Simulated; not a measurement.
# SnO2 (P4_2/mnm): Nb_Sn, q = +1

Wanted: the geometry of Nb_Sn at charge +1 in SnO2 (P4_2/mnm), and the states that it brings. We take a cell of 72 host atoms with 1 Sn taken out and 1 Nb put in.

Program: an electronic-structure code. Level of theory: plane-wave PAW DFT, r2SCAN; relaxation and single points of a defect supercell at fixed charge in a uniform background. Results are calculated unless marked as measured.

**1. Starting point**

The cell holds 72 atoms: 23 Sn, 48 O and 1 Nb. Cell: a = 9.516 Å, b = 9.516 Å, c = 9.602 Å, α = 90.0°, β = 90.0°, γ = 90.0°. It derives from SnO2 (space group P4_2/mnm). Nearest the centre at fractional (0.500, 0.500, 0.667): Nb68 at 0.00 Å, O71 at 2.06 Å, O18 at 2.06 Å, O28 at 2.07 Å, O45 at 2.07 Å, O34 at 2.07 Å, O51 at 2.07 Å, Sn62 at 3.20 Å. The cell carries charge +1.

Structure file:

```xyz
72
Lattice="9.5155 0.0000 0.0000 0.0000 9.5155 0.0000 0.0000 0.0000 9.6020" Properties=species:S:1:pos:R:3 pbc="T T T"
Sn    2.3789    2.3789    1.6003
Sn    0.0000    0.0000    0.0000
O     0.9233    3.8345    1.6003
O     3.8345    0.9233    1.6003
O     1.4556    1.4556    0.0000
O     3.3022    3.3022    0.0000
Sn    2.3789    2.3789    4.8010
Sn    0.0000    0.0000    3.2007
O     0.9233    3.8345    4.8010
O     3.8345    0.9233    4.8010
O     1.4556    1.4556    3.2007
O     3.3022    3.3022    3.2007
Sn    2.3789    2.3789    8.0017
Sn    0.0000    0.0000    6.4014
O     0.9233    3.8345    8.0017
O     3.8345    0.9233    8.0017
O     1.4556    1.4556    6.4014
O     3.3022    3.3022    6.4014
Sn    2.3789    7.1366    1.6003
Sn    0.0000    4.7578    0.0000
O     0.9233    8.5922    1.6003
O     3.8345    5.6810    1.6003
O     1.4556    6.2134    0.0000
O     3.3022    8.0599    0.0000
Sn    2.3789    7.1366    4.8010
Sn    0.0000    4.7578    3.2007
O     0.9233    8.5922    4.8010
O     3.8345    5.6810    4.8010
O     1.4556    6.2134    3.2007
O     3.3022    8.0599    3.2007
Sn    2.3789    7.1366    8.0017
Sn    0.0000    4.7578    6.4014
O     0.9233    8.5922    8.0017
O     3.8345    5.6810    8.0017
O     1.4556    6.2134    6.4014
O     3.3022    8.0599    6.4014
Sn    7.1366    2.3789    1.6003
Sn    4.7578    0.0000    0.0000
O     5.6810    3.8345    1.6003
O     8.5922    0.9233    1.6003
O     6.2134    1.4556    0.0000
O     8.0599    3.3022    0.0000
Sn    7.1366    2.3789    4.8010
Sn    4.7578    0.0000    3.2007
O     5.6810    3.8345    4.8010
O     8.5922    0.9233    4.8010
O     6.2134    1.4556    3.2007
O     8.0599    3.3022    3.2007
Sn    7.1366    2.3789    8.0017
Sn    4.7578    0.0000    6.4014
O     5.6810    3.8345    8.0017
O     8.5922    0.9233    8.0017
O     6.2134    1.4556    6.4014
O     8.0599    3.3022    6.4014
Sn    7.1366    7.1366    1.6003
Sn    4.7578    4.7578    0.0000
O     5.6810    8.5922    1.6003
O     8.5922    5.6810    1.6003
O     6.2134    6.2134    0.0000
O     8.0599    8.0599    0.0000
Sn    7.1366    7.1366    4.8010
Sn    4.7578    4.7578    3.2007
O     5.6810    8.5922    4.8010
O     8.5922    5.6810    4.8010
O     6.2134    6.2134    3.2007
O     8.0599    8.0599    3.2007
Sn    7.1366    7.1366    8.0017
Nb    4.7578    4.7578    6.4014
O     5.6810    8.5922    8.0017
O     8.5922    5.6810    8.0017
O     6.2134    6.2134    6.4014
O     8.0599    8.0599    6.4014
```

Screening for the image-charge correction: ε∞ = (4.60, 4.60, 4.91), ε0 = (13.48, 13.48, 10.42), from a response run on this crystal (DFPT, PBEsol) at that run's own cell.

The cell's shortest repeat is 9.5 Å.

**2. Geometry, r2SCAN**

Random displacements of about 0.05 Å break the site symmetry at the start, so that the relaxation can reach a distorted minimum if there is one. Forces are taken at one point at (¼, ¼, ¼). The cell holds 1 electron fewer than the neutral one, with a uniform background that keeps it neutral on the whole.

File qp1.relax/input.yaml:

```yaml
crystal:
  lattice:
    - [4.75775154, 0.0, 0.0]
    - [0.0, 4.75775154, 0.0]
    - [0.0, 0.0, 3.20068146]
  atoms:
    - { symbol: Sn, position: [0.5, 0.5, 0.5] }
    - { symbol: Sn, position: [0.0, 0.0, 0.0] }
    - { symbol: O, position: [0.19405723, 0.80594277, 0.5] }
    - { symbol: O, position: [0.80594277, 0.19405723, 0.5] }
    - { symbol: O, position: [0.30594277, 0.30594277, 0.0] }
    - { symbol: O, position: [0.69405723, 0.69405723, 0.0] }
  supercell: [2, 2, 3]
  defects: [{ substitution: { at: 67, symbol: Nb } }]
total_charge: 1
basis:
  ecutwfc: 500
  xc_grid: 2
hamiltonian:
  xc: r2scan
  pseudopotentials: { kind: paw, paw: { folder: soft_1 } }
kpoints:
  mp_grid: { grid: [1, 1, 1], shift: [0.25, 0.25, 0.25] }
scf:
  occupations: { method: fixed }
  max_iter: 100
output:
  forces: true
  charged_corrections: { epsilon: [4.6, 4.6, 4.91], static_epsilon: [13.48, 13.48, 10.42] }
relax:
  f_tol: 0.02
  max_steps: 80
  random_displacement: { amplitude: 0.05, seed: 4780 }
checkpoint:
  write: "../qp1.relax.run"
  compress: false
  write_wavefunctions: true
  write_every: 100000
```

Command:

```sh
dft run input.yaml --threads 4 --pin off --max-ram 15073MiB --backend cpu --events-out ev --progress --plain --runs-dir out
```

Numbers of over 12 decimals in the logs are rounded to 6 here.

Log:

```text
[... repeated set-up lines and file paths are left out, and long positions are rounded to six places ...]
Engine: dft, aarch64-unknown-linux-gnu
Pseudopotentials: kind: paw
Pseudopotential: Sn, paw, valence charge 14, recommended cutoff 500 eV (meta_gga), soft_1/Sn.paw
Pseudopotential: O, paw, valence charge 6, recommended cutoff 500 eV (meta_gga), soft_1/O.paw
Pseudopotential: Nb, paw, valence charge 13, recommended cutoff 500 eV (meta_gga), soft_1/Nb.paw
Functional definition: r2SCAN
  parameter k0 = 0.174
  parameter k1 = 0.065
  parameter a1 = 4.9479
  exchange = r2scan_x(k0 = k0, k1 = k1, a1 = a1)
  correlation = r2scan_c
Crystal: 72 atoms, lattice volume = 869.415 Å³
Basis set: ecut = 500 eV, 22119 PW (Γ), exchange–correlation on 144×144×144 points (8 copies of the dense FFT grid, shifted against one another)
Bands: 383, of which v1, the nominal top of the filled ones, is band 311 counted from 1 (310 counted from 0)
Symmetry: 1 space group operations
k-points: 1
Non-local potential: Sn, projectors of the file, l = 0: 2, l = 1: 2, l = 2: 2, l = 3: 1
Non-local potential: O, projectors of the file, l = 0: 2, l = 1: 2, l = 2: 1
Non-local potential: Nb, projectors of the file, l = 0: 3, l = 1: 2, l = 2: 2, l = 3: 1
PAW form: soft (Blöchl's): semilocal exchange-correlation on the pseudo side does not see the compensation charge
PAW frozen core: Sn, regenerated for the run's functional (the file was generated under x = pbe(κ = 0.804, μ = 0.219515), c = pbe(β = 0.066725))
PAW frozen core: O, regenerated for the run's functional (the file was generated under x = pbe(κ = 0.804, μ = 0.219515), c = pbe(β = 0.066725))
PAW frozen core: Nb, regenerated for the run's functional (the file was generated under x = pbe(κ = 0.804, μ = 0.219515), c = pbe(β = 0.066725))
PAW one-centre angular grid: Sn, 590 points (default); XC on 160 Gauss nodes
PAW one-centre angular grid: O, 302 points (default); XC on 160 Gauss nodes
PAW one-centre angular grid: Nb, 590 points (default); XC on 160 Gauss nodes
Initial density: superposition of atomic densities (chi_scale 0.1, normalization cell, long waves kept (reshape's long-wave potential 0.11 eV rms))
Initial wavefunctions: pseudopotential atomic-orbital guess
Functional: x = r2scan, c = r2scan; τ floored in thin density (d = 2e-4 eV/Å³)
SCF iter   1: F=—  HF=-170773.060945 eV  |F-HF|=—  |Δ(HF+E_count)|=         —  Δρ=8.75e-2  dr2=5.65e1  dr2_τ=6.64e0  ethr=3.10e-3  ⟨swp⟩=4.0  Hψ=1216  notcnv=0  defer=70
preconditioner: auto → Resta (q_TF=auto, 2.580 Å⁻¹)  ε∞=3.3  [insulator: Δε(μ)=3.193 eV  Ē_g=20.886 eV  n_scr=250 (ndim 8)  ℏωp=31.4 eV  f_vac=0.000  ε∞_Penn≈3.3]
SCF iter   2: F=—  HF=-170766.190963 eV  |F-HF|=—  |Δ(HF+E_count)|=    6.87e0  Δρ=4.21e-2  dr2=8.22e0  dr2_τ=1.24e0  ethr=3.10e-3  ⟨swp⟩=3.0  Hψ=732  notcnv=0  defer=68
SCF iter   3: F=—  HF=-170767.665085 eV  |F-HF|=—  |Δ(HF+E_count)|=    1.47e0  Δρ=1.73e-2  dr2=2.08e0  dr2_τ=2.02e-1  ethr=1.32e-3  ⟨swp⟩=2.0  Hψ=449  notcnv=0  defer=68
SCF iter   4: F=—  HF=-170767.780976 eV  |F-HF|=—  |Δ(HF+E_count)|=   1.16e-1  Δρ=5.90e-3  dr2=2.87e-1  dr2_τ=4.83e-2  ethr=3.34e-4  ⟨swp⟩=3.0  Hψ=631  notcnv=0  defer=69
SCF iter   5: F=—  HF=-170767.763597 eV  |F-HF|=—  |Δ(HF+E_count)|=   1.74e-2  Δρ=1.74e-3  dr2=1.57e-2  dr2_τ=2.75e-3  ethr=4.61e-5  ⟨swp⟩=3.0  Hψ=631  notcnv=0  defer=70
SCF iter   6: F=—  HF=-170767.768728 eV  |F-HF|=—  |Δ(HF+E_count)|=   5.13e-3  Δρ=5.18e-4  dr2=1.43e-3  dr2_τ=1.58e-4  ethr=2.52e-6  ⟨swp⟩=2.0  Hψ=461  notcnv=0  defer=70
SCF iter   7: F=—  HF=-170767.770707 eV  |F-HF|=—  |Δ(HF+E_count)|=   1.98e-3  Δρ=3.10e-4  dr2=6.91e-4  dr2_τ=8.31e-5  ethr=2.29e-7  ⟨swp⟩=2.0  Hψ=695  notcnv=0  defer=70
SCF iter   8: F=—  HF=-170767.770589 eV  |F-HF|=—  |Δ(HF+E_count)|=   1.18e-4  Δρ=4.35e-5  dr2=1.56e-5  dr2_τ=1.19e-6  ethr=1.11e-7  ⟨swp⟩=2.0  Hψ=507  notcnv=0  defer=69
SCF iter   9: F=-170767.770589 eV  HF=-170767.770595 eV  |F-HF|=5.93e-6  |Δ(HF+E_count)|=   5.93e-6  Δρ=2.89e-5  dr2=7.36e-6  dr2_τ=7.63e-7  ethr=1.61e-9  ⟨swp⟩=4.0  Hψ=1141  notcnv=0
SCF 1 converged in 9 iterations: F = -170767.770589 eV  dr2 = 7.36e-6
  greatest PAW one-centre occupation: 1.001 electrons in one spin orbital (limit 2), on the Nb atom at site 67 (counted from 0), in its partial waves of l = 0
relax step   1: F+E_penalty+E_count = -170767.77058884 eV  Δ(F+E_penalty+E_count) = +0.000e0 eV  max|allowed force component| = 2.566e0 eV/Å  Δτ_max = 0.0000 Å  (9 SCF iters, dr2 threshold 1.00e-5 eV, accepted)
[... the SCF cycles and remarks between the steps are left out from here to the last step ...]
relax step   2: F+E_penalty+E_count = -170769.54831342 eV  Δ(F+E_penalty+E_count) = -1.778e0 eV  max|allowed force component| = 6.722e-1 eV/Å  Δτ_max = 0.1163 Å  (6 SCF iters, dr2 threshold 1.00e-4 eV, accepted)
relax step   3: F+E_penalty+E_count = -170769.86638940 eV  Δ(F+E_penalty+E_count) = -3.181e-1 eV  max|allowed force component| = 1.833e-1 eV/Å  Δτ_max = 0.0715 Å  (6 SCF iters, dr2 threshold 2.82e-5 eV, accepted)
relax step   4: F+E_penalty+E_count = -170769.86879013 eV  Δ(F+E_penalty+E_count) = -2.401e-3 eV  max|allowed force component| = 1.365e-1 eV/Å  Δτ_max = 0.0122 Å  (6 SCF iters, dr2 threshold 2.31e-6 eV, accepted)
relax step   5: F+E_penalty+E_count = -170769.86949666 eV  Δ(F+E_penalty+E_count) = -7.065e-4 eV  max|allowed force component| = 2.665e-3 eV/Å  Δτ_max = 0.0051 Å  (5 SCF iters, dr2 threshold 1.39e-6 eV, accepted)
iter 1 solved again at ethr=4.34e-11 eV; its pass at ethr=3.10e-3 eV (dr2=2.70e-7 eV) is discarded
SCF iter   1: F=—  HF=-170769.869497 eV  |F-HF|=—  |Δ(HF+E_count)|=         —  Δρ=5.49e-6  dr2=2.70e-7  dr2_τ=2.17e-8  ethr=4.34e-11  ⟨swp⟩=1.0  Hψ=957  notcnv=0  defer=68
SCF iter   2: F=-170769.869497 eV  HF=-170769.869497 eV  |F-HF|=1.23e-8  |Δ(HF+E_count)|=   9.72e-9  Δρ=2.53e-6  dr2=6.41e-8  dr2_τ=4.28e-9  ethr=1.61e-11  ⟨swp⟩=3.0  Hψ=1344  notcnv=0
SCF 6 converged in 2 iterations: F = -170769.869497 eV  dr2 = 6.41e-8
relax step   6: F+E_penalty+E_count = -170769.86949674 eV  Δ(F+E_penalty+E_count) = -7.037e-8 eV  max|allowed force component| = 2.525e-3 eV/Å  Δτ_max = 0.0000 Å  (2 SCF iters, accepted)
NSCF: frozen V_eff on 1 k-points
the band table was solved once a step of the walk had ended and its energy, with any forces and stress, was formed, with the checks that follow a solve (1676 applications of the Hamiltonian). They found nothing against the state; [...]
iter 1 solved again at ethr=1.03e-11 eV; its pass at ethr=3.10e-3 eV (dr2=6.42e-8 eV) is discarded
SCF iter   1: F=—  HF=-170769.869497 eV  |F-HF|=—  |Δ(HF+E_count)|=         —  Δρ=2.52e-6  dr2=6.40e-8  dr2_τ=4.29e-9  ethr=1.03e-11  ⟨swp⟩=1.0  Hψ=1065  notcnv=0
SCF iter   2: F=-170769.869497 eV  HF=-170769.869497 eV  |F-HF|=9.55e-9  |Δ(HF+E_count)|=   1.46e-8  Δρ=1.58e-6  dr2=2.32e-8  dr2_τ=1.07e-9  ethr=1.03e-11  ⟨swp⟩=3.0  Hψ=999  notcnv=0
SCF 7 converged in 2 iterations: F = -170769.869497 eV  dr2 = 2.32e-8
NSCF: frozen V_eff on 1 k-points
the band table was solved once a step of the walk had ended and its energy, with any forces and stress, was formed, with the checks that follow a solve (1205 applications of the Hamiltonian). They found nothing against the state; [...]
SCF converged after 2 iterations
Free energy (F): -170769.869497 eV
Harris-Foulkes:  -170769.869497 eV  (|F-HF|=9.55e-9)
Internal energy: -170769.869497 eV  (E = F + TS)
E sigma→0 (E₀):  -170769.869497 eV
Fermi energy:    8.784033 eV
--- Per-component energies (eV) ---
  E_band       = -2038.977794
  E_kinetic    = 12436.056675
  E_local      = -38160.655867  (includes V_loc(G=0)·N_el)
  E_nonlocal   = 5912.319945
  E_hartree    = 17244.125769
  E_xc         = -6189.189242
  E_vxc        = -7033.483588  (∫ρ·V_xc dr)
  E_paw        = -112216.727044  (= ΣΔE_a)
  E_vpaw       = -10122.636831  (= ΣTr[D̂ρ^β])
  E_aug_tail   = 0.014630  (compensation charges beyond the density's cutoff)
  E_vtau       = 441.154870  (kinetic-family band-sum trace: ∫τ·v_τ [+ j·A + Jᵃ·Aᵃ] dr)
  E_ewald      = -49811.001145
  E_core_change = 15.186783  (= ΣΔE_core)
  E_smearing   = -0.000000  (= −TS)
  E_closure    = 0.000000  (closes the sum)
  E_deformation_potential = 17.690206  (in the stress; not in F)
  Σ components = -170769.869497   (vs F -170769.869497, Δ=0.00e0)
--- Forces (eV/Å), atoms counted from 1 ---
  atom   1  Sn     0.00097603     0.00089640    -0.00046860
  atom   2  Sn     0.00068836    -0.00027163    -0.00040874
  [... 15 atoms left out ...]
  atom  18  O     -0.00157036    -0.00045390    -0.00029600
  [... 9 atoms left out ...]
  atom  28  O     -0.00091504     0.00092511    -0.00063622
  [... 5 atoms left out ...]
  atom  34  O     -0.00080517     0.00055646     0.00054155
  [... 10 atoms left out ...]
  atom  45  O      0.00006652     0.00036062     0.00203252
  [... 5 atoms left out ...]
  atom  51  O     -0.00010300    -0.00013233    -0.00170622
  [... 1 atom left out ...]
  atom  53  O      0.00006960     0.00025427    -0.00020337
  [... 2 atoms left out ...]
  atom  56  Sn    -0.00001925     0.00050595     0.00012657
  [... 5 atoms left out ...]
  atom  62  Sn    -0.00029775     0.00056617    -0.00000468
  [... 5 atoms left out ...]
  atom  68  Nb     0.00130917    -0.00187124     0.00027364
  [... 2 atoms left out ...]
  atom  71  O      0.00092857     0.00166258    -0.00038732
  [... 1 atom left out ...]
  max |Σ_I F_I| component: 5.26e-4 eV/Å
--- Charged-cell corrections in eV (Makov–Payne, q = +1.000 e, ε = [13.480, 13.480, 10.420]) ---
  F (periodic)     = -170769.869497  (uncorrected; the corrections below are reported, never added to it)
  E_corr1          = +0.171879  (monopole, q²α_M/2ε̄L, of the cell on which ε is isotropic)
  F Makov-Payne    = -170769.697617  (F + E_corr1; no measured alignment; for a localised charge, not one spread in a band: unchecked)
  no potential alignment in this run, which stands beside a crystal: run the host's input off dft write-host-input, and read the two finished runs by dft place-levels (neither reads a slab, a wire or a sheet, whose cell leaves a vacuum)
--- Band table (eV) ---
  k-point 0: bands = ["-48.2212", "-23.6966", "-23.5876", "-23.4921", [... 375 left out ...] "20.6757", "20.7386", "20.8779", "20.8997"]
--- Relaxed structure (6 steps of the walk, 6 accepted, 0 SCFs on fresh bases) ---
  F+E_penalty+E_count = -170769.86949674 eV   max|allowed force component| = 2.525e-3 eV/Å
  atoms:
    - { symbol: Sn, position: [0.250996, 0.250737, 0.166893] }
    - { symbol: Sn, position: [0.000327, 7.83875039398191e-5, 0.000729] }
    [... 15 atoms left out ...]
    - { symbol: O, position: [0.350941, 0.350664, 0.666811] }
    [... 9 atoms left out ...]
    - { symbol: O, position: [0.405161, 0.595484, 0.507581] }
    [... 5 atoms left out ...]
    - { symbol: O, position: [0.404913, 0.595242, 0.826140] }
    [... 10 atoms left out ...]
    - { symbol: O, position: [0.595730, 0.404897, 0.507549] }
    [... 5 atoms left out ...]
    - { symbol: O, position: [0.595489, 0.404655, 0.826166] }
    [... 1 atom left out ...]
    - { symbol: O, position: [0.653840, 0.152622, 0.666856] }
    [... 2 atoms left out ...]
    - { symbol: Sn, position: [0.500330, 0.500064, 0.001081] }
    [... 5 atoms left out ...]
    - { symbol: Sn, position: [0.500325, 0.500062, 0.332632] }
    [... 5 atoms left out ...]
    - { symbol: Nb, position: [0.500305, 0.500088, 0.666859] }
    [... 2 atoms left out ...]
    - { symbol: O, position: [0.649732, 0.649444, 0.666917] }
    [... 1 atom left out ...]
```

Elapsed: 2.8 min, on 4 threads of Arm Neoverse V2, shared host; peak memory 2.8 GiB.

Relaxation path:

| step | energy less that of the first step (eV) | largest force component (eV/Å) |
| --- | --- | --- |
| 1 | 0.0000 | 2.5660 |
| 2 | -1.7777 | 0.6722 |
| 3 | -2.0958 | 0.1833 |
| 4 | -2.0982 | 0.1365 |
| 5 | -2.0989 | 0.0027 |
| 6 | -2.0989 | 0.0025 |

The atoms that moved most (Å, from the sites as typed, ahead of the random displacement, the mean shift of all atoms taken out):

| atom | dx | dy | dz | length |
| --- | --- | --- | --- | --- |
| O34 | 0.015 | -0.018 | -0.071 | 0.075 |
| O28 | 0.018 | -0.015 | 0.071 | 0.075 |
| O51 | -0.018 | 0.015 | -0.071 | 0.074 |
| O45 | -0.015 | 0.018 | 0.071 | 0.074 |
| O71 | -0.034 | -0.034 | 0.001 | 0.048 |
| O18 | 0.034 | 0.034 | 0.000 | 0.048 |
| O59 | -0.013 | -0.013 | -0.016 | 0.024 |
| O12 | 0.013 | 0.013 | 0.016 | 0.024 |

The largest force component ends at 0.0025 eV/Å, within the tolerance of 0.02 eV/Å. The energy fell by 2.10 eV, counted from the randomly displaced start.

Neighbours of Nb68 at the end:

| atom | distance (Å) |
| --- | --- |
| O28 | 1.996 |
| O34 | 1.996 |
| O51 | 1.996 |
| O45 | 1.996 |
| O71 | 2.010 |
| O18 | 2.010 |
| Sn56 | 3.209 |
| Sn62 | 3.209 |

[end of part 1 of 2]

[Logs are printed without paths, hosts, clocks, repeated set-up lines and the standing remarks that a program may print on its own settings, such as how far it seeks lower states.]

[Hosts, paths, dates, database ids (printed as entryN), source tags and the programs' standing remarks are cut or masked in the printed files.]

[A defect's name tells the site on which it was built; relaxed atoms can leave that site.]

[For some hosts the program warned that the k-mesh of the response run may be too coarse for force constants and the static dielectric constant; such warnings are not shown here.]
